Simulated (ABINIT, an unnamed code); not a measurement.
# Do two plane-wave codes agree on CaAlSiH (P3m1)?, part 3 of 3

Wanted: a cross-check of GW on CaAlSiH (P3m1) between programs and kinds of potentials.

ABINIT 10.8.3 and the unnamed code; PBEsol and many-body steps on it, plane waves. Known limits of the many-body steps: not at the basis limit; coarse k mesh.

So far. Step 6 (ABINIT, norm-conserving, contour deformation): Against G0W0 in ABINIT (3×3×4 mesh, 55 bands, screening to 114.3 eV, Godby-Needs plasmon pole), the gap moves by +0.000 eV. Step 7 (unnamed code, norm-conserving, Godby-Needs plasmon pole): Against G0W0 in ABINIT (3×3×4 mesh, 55 bands, screening to 114.3 eV, Godby-Needs plasmon pole), the gap moves by −0.049 eV.

## 8. The unnamed code, PAW, contour deformation

This step: G0W0 on PBEsol, plane waves, PAW.

Contents of input.yaml:

```yaml
crystal:
  lattice:
    - [4.1432802295, 0.0, 0.0]
    - [-2.0716401148, 3.5881859337, 0.0]
    - [0.0, 0.0, 4.698226]
  atoms:
    - { symbol: Ca, position: [0.0, 0.0, 0.999921] }
    - { symbol: Al, position: [0.6666666667, 0.3333333333, 0.457112] }
    - { symbol: Si, position: [0.3333333333, 0.6666666667, 0.565892] }
    - { symbol: H, position: [0.6666666667, 0.3333333333, 0.083775] }
kpoints:
  mp_grid: { grid: [3, 3, 4] }
hamiltonian:
  xc: pbesol
scf:
  occupations: { method: fixed }
gw:
  n_empty_bands: 46
  ecut_chi: 114.29
  qp_bands: [v2, c2]
  qp_kpoints: [[0.0, 0.0, 0.5], [-0.3333333333333, 0.0, 0.25], [0.0, 0.0, 0.0]]
  screening: { model: contour_deformation }
```

Command:

```
dft run input.yaml --threads 4 --pin off --max-ram 7372MiB --backend cpu --events-out ev --progress --plain --runs-dir out
```

Numbers of over 12 decimals in the logs are rounded to 6 here.

What it wrote:

```text
[...]
Crystal: 4 atoms, lattice volume = 69.848 Å³
Basis set: ecut = 420 eV, 1347 PW (Γ)
Bands: 13, of which v1, the nominal top of the filled ones, is band 9 counted from 1 (8 counted from 0)
Symmetry: 6 space group operations
[...]
k-points: 10 of 36 (time reversal used)
[...]
SCF iter   1: F=—  HF=-2956.801253 eV  |F-HF|=—  |Δ(HF+E_count)|=         —  Δρ=3.70e-3  dr2=8.60e-3  ethr=1.77e-3  ⟨swp⟩=4.3  Hψ=708  notcnv=0  defer=11
[...]
SCF iter   7: F=-2956.798215 eV  HF=-2956.798215 eV  |F-HF|=6.49e-9  |Δ(HF+E_count)|=   3.01e-8  Δρ=2.84e-6  dr2=1.03e-8  ethr=5.56e-10  ⟨swp⟩=4.8  Hψ=626  notcnv=0
SCF 1 converged in 7 iterations: F = -2956.798215 eV  dr2 = 1.03e-8
[...]
NSCF: frozen V_eff on 10 k-points
G₀W₀ screening: q 1/10
[... further progress lines ...]
[...]
SCF converged after 7 iterations
Free energy (F): -2956.798215 eV
[...]
Internal energy: -2956.798215 eV  (E = F + TS)
E sigma→0 (E₀):  -2956.798215 eV
Fermi energy:    6.830075 eV
[...]
--- Band table (eV; the first three rows and the last of 10) ---
  k-point 0: bands = [... 5 lower, 2.2680, 4.8800, 5.9146, 5.9146, 8.2928, 9.3552, 9.3552, 10.1924]
  k-point 1: bands = [... 5 lower, 1.1657, 5.9326, 6.1196, 6.1196, 8.5478, 8.5478, 8.7153, 9.7348]
  k-point 2: bands = [... 5 lower, 0.2607, 6.3857, 6.3857, 6.8301, 8.1800, 8.1800, 8.9924, 8.9924]
  k-point 9: bands = [... 5 lower, 0.5830, 2.2822, 3.2704, 4.9177, 8.1068, 10.3305, 10.7645, 10.8954]
--- G₀W₀: contour deformation, 7 samples at zero and on the imaginary axis and 1 off it, 36 q-points, 46 empty bands' worth ---
[...]
0     8      5.9146   -13.6017     1.6262   -12.0137  0.7341     5.9528     5.9529  root
     0     9      5.9146   -13.6017     1.6262   -12.0137  0.7341     5.9528     5.9529  root
     0    10      8.2928    -6.7308    -4.0205   -11.3014  0.7387     8.8451     8.8428  root
     0    11      9.3552    -6.2295    -4.2025   -10.9742  0.7398     9.9099     9.8972  root
     2     8      6.3857   -13.8636     1.5271   -12.3073  0.7404     6.3565     6.3565  root
     2     9      6.8301   -12.7802     1.2638   -11.4741  0.7454     6.7877     6.7878  root
     2    10      8.1800    -6.8269    -4.1036   -11.8023  0.7469     9.0695     9.0518  root
     2    11      8.1800    -6.8269    -4.1036   -11.8023  0.7469     9.0695     9.0518  root
     4     8      5.0912   -13.7829     1.9411   -11.7922  0.7250     5.0416     5.0417  root
     4     9      5.7459   -12.2206     1.2656   -10.9713  0.7368     5.7622     5.7622  root
     4    10      7.3889    -6.4071    -3.7031   -10.6668  0.7550     7.9511     7.9454  root
     4    11      8.9107    -6.6821    -4.1192   -11.4883  0.7465     9.6078     9.5978  root
```

Elapsed: 3.5 s, on 4 threads of Intel Xeon Platinum 8259CL at 2.50GHz (Skylake/Cascade Lake), shared host; peak memory 0.49 GiB; 11 s of CPU time.

This step gave:

| Property | Result |
| --- | --- |
| G0W0 gap on the points computed | 1.158 eV |
| starting gap on the mesh | 0.5588 eV |
| Z at the valence top | 0.7454 |
| Z at the conduction bottom | 0.7550 |
| k of the valence top | 0, 0, -0.5 |
| k of the conduction bottom | 0, 0.3333, 0.25 |
| gap by the linearised equation | 1.163 eV |

Against G0W0 in ABINIT (3×3×4 mesh, 55 bands, screening to 114.3 eV, contour deformation), the gap moves by −0.037 eV.

## 9. The unnamed code, norm-conserving, contour deformation

This step: G0W0 on PBEsol, plane waves, norm-conserving pseudopotentials.

Edit input.yaml of step 8 so:

```diff
@@ -14,2 +14,3 @@
   xc: pbesol
+  pseudopotentials: { kind: nc, accuracy: standard }
 scf:
@@ -22 +23,4 @@
   screening: { model: contour_deformation }
+  pair_densities: pseudo
+basis:
+  ecutwfc: 870.76
```

What it wrote:

```text
[...]
Crystal: 4 atoms, lattice volume = 69.848 Å³
Basis set: ecut = 870.76 eV, 4055 PW (Γ)
Bands: 13, of which v1, the nominal top of the filled ones, is band 9 counted from 1 (8 counted from 0)
Symmetry: 6 space group operations
[...]
k-points: 10 of 36 (time reversal used)
[...]
2    10      8.2122    -6.0516    -4.0420   -10.8495  0.7464     8.9809     8.9680  root
     2    11      8.2122    -6.0516    -4.0420   -10.8495  0.7464     8.9809     8.9680  root
     4     8      5.1223   -12.3790     1.9805   -10.1741  0.7236     4.8970     4.8979  root
     4     9      5.7785   -11.3905     1.2904   -10.0120  0.7359     5.6903     5.6905  root
     4    10      7.4202    -5.5289    -3.6744    -9.6620  0.7543     7.8825     7.8789  root
     4    11      8.9450    -5.6859    -4.0847   -10.3570  0.7459     9.5385     9.5313  root
[key lines of the parts left out:]
SCF converged after 8 iterations
Free energy (F): -1246.823344 eV
Fermi energy:    6.862357 eV
```

Elapsed: 5 s, on 4 threads; peak memory 0.6 GiB.

Numbers from this step:

```yaml
g0w0_gap_on_the_points_computed: 1.159 eV
starting_gap_on_the_mesh: 0.5578 eV
k_of_the_valence_top: 0, 0, -0.5
k_of_the_conduction_bottom: 0, 0.3333, 0.25
gap_by_the_linearised_equation: 1.163 eV
```

Against G0W0 in ABINIT (3×3×4 mesh, 55 bands, screening to 114.3 eV, contour deformation), the gap moves by −0.036 eV.

## 10. Side by side

Times are wall times on the hardware named with each run, good to a factor of about two. A run's time includes the screening step that it read.

| run | mesh | bands | screening cutoff (eV) | DFT gap (eV) | gap on the mesh (eV) | direct (eV) | ε∞ used | time |
| --- | --- | --- | --- | --- | --- | --- | --- | --- |
| ABINIT, norm-conserving, Godby-Needs plasmon pole | 3×3×4 | 55 | 114.3 | 0.573 | 1.195 | 2.253 | 21.41 | - |
| ABINIT, norm-conserving, contour deformation | 3×3×4 | 55 | 114.3 | 0.573 | 1.195 | 2.226 | 21.98 | - |
| unnamed code, norm-conserving, Godby-Needs plasmon pole | 3×3×4 | 55 | 114.29 | 0.558 | 1.146 | - | 23.24 | 5.1 s |
| unnamed code, PAW, contour deformation | 3×3×4 | 55 | 114.29 | 0.559 | 1.158 | - | 23.22 | 3.5 s |
| unnamed code, norm-conserving, contour deformation | 3×3×4 | 55 | 114.29 | 0.558 | 1.159 | - | 23.24 | 5 s |

## 11. Summary of results

| Property | Result |
| --- | --- |
| ABINIT, norm-conserving, Godby-Needs plasmon pole | 1.195 eV |
| ABINIT, norm-conserving, contour deformation | 1.195 eV |
| unnamed code, norm-conserving, Godby-Needs plasmon pole | 1.146 eV |
| unnamed code, PAW, contour deformation | 1.158 eV |
| unnamed code, norm-conserving, contour deformation | 1.159 eV |
| known limits | not at the basis limit; coarse k mesh |

unnamed code, norm-conserving, Godby-Needs plasmon pole lies −0.049 eV from ABINIT, norm-conserving, Godby-Needs plasmon pole; the starts differ by −0.015 eV and the shifts by −0.034 eV. The unnamed code, PAW, contour deformation lies −0.037 eV from ABINIT, norm-conserving, contour deformation; the starts differ by −0.014 eV and the shifts by −0.023 eV. The unnamed code solves the quasiparticle equation for its root while ABINIT linearises it; linearised, the unnamed code gives 1.163 eV, −0.032 eV from ABINIT. The unnamed code, norm-conserving, contour deformation lies −0.036 eV from ABINIT, norm-conserving, contour deformation; the starts differ by −0.015 eV and the shifts by −0.021 eV. Rows with PAW differ in potentials and in the treatment of core-valence exchange; only pairs with norm-conserving files and the same frequency model test the programs themselves. The unnamed code builds its density on the GW mesh itself and its time holds the whole chain; ABINIT read a density from a denser mesh. Bands and cutoff are finite, so the gap is not at the basis limit. The miss can reach some tenths of an eV and take either sign; the mesh is an error of its own. In the G0W0 runs levels were corrected at 3 k points alone, so a gap called «on the mesh» is the least over those, and an edge elsewhere would be missed. A denser mesh or path gives a starting gap of 0.29 eV: the GW mesh misses a band edge, so its gaps are not the fundamental one. The 3×3×4 mesh is coarse for this cell (its supercell is 12 Å along the shortest edge). The RPA ε∞ on it, from the PBEsol start, is 14.33 and 27.70; such meshes misread the long-range screening, most where the gap is narrow.

[Paths, hosts, dates, memory and timing lines, banners, echoed tables and standing remarks are left out of the program output.]

[Logs are printed without paths, hosts, clocks, repeated set-up lines and the standing remarks that a program may print on its own settings, such as how far it seeks lower states.]

[Runs of the session that timed out or met a known fault of the program may be left out.]

[Hosts, paths, dates, database ids (printed as entryN), source tags and the programs' standing remarks are cut or masked in the printed files.]

[G0W0 gaps are taken among the corrected bands and points alone; a level outside them can change the order at an edge.]

[Where the unnamed code stands beside ABINIT at settings called matched, ABINIT's density can come from a denser mesh and the files from another edition; pairs whose starting gaps differed by over 0.03 eV were left out, so agreement reads better than it is.]
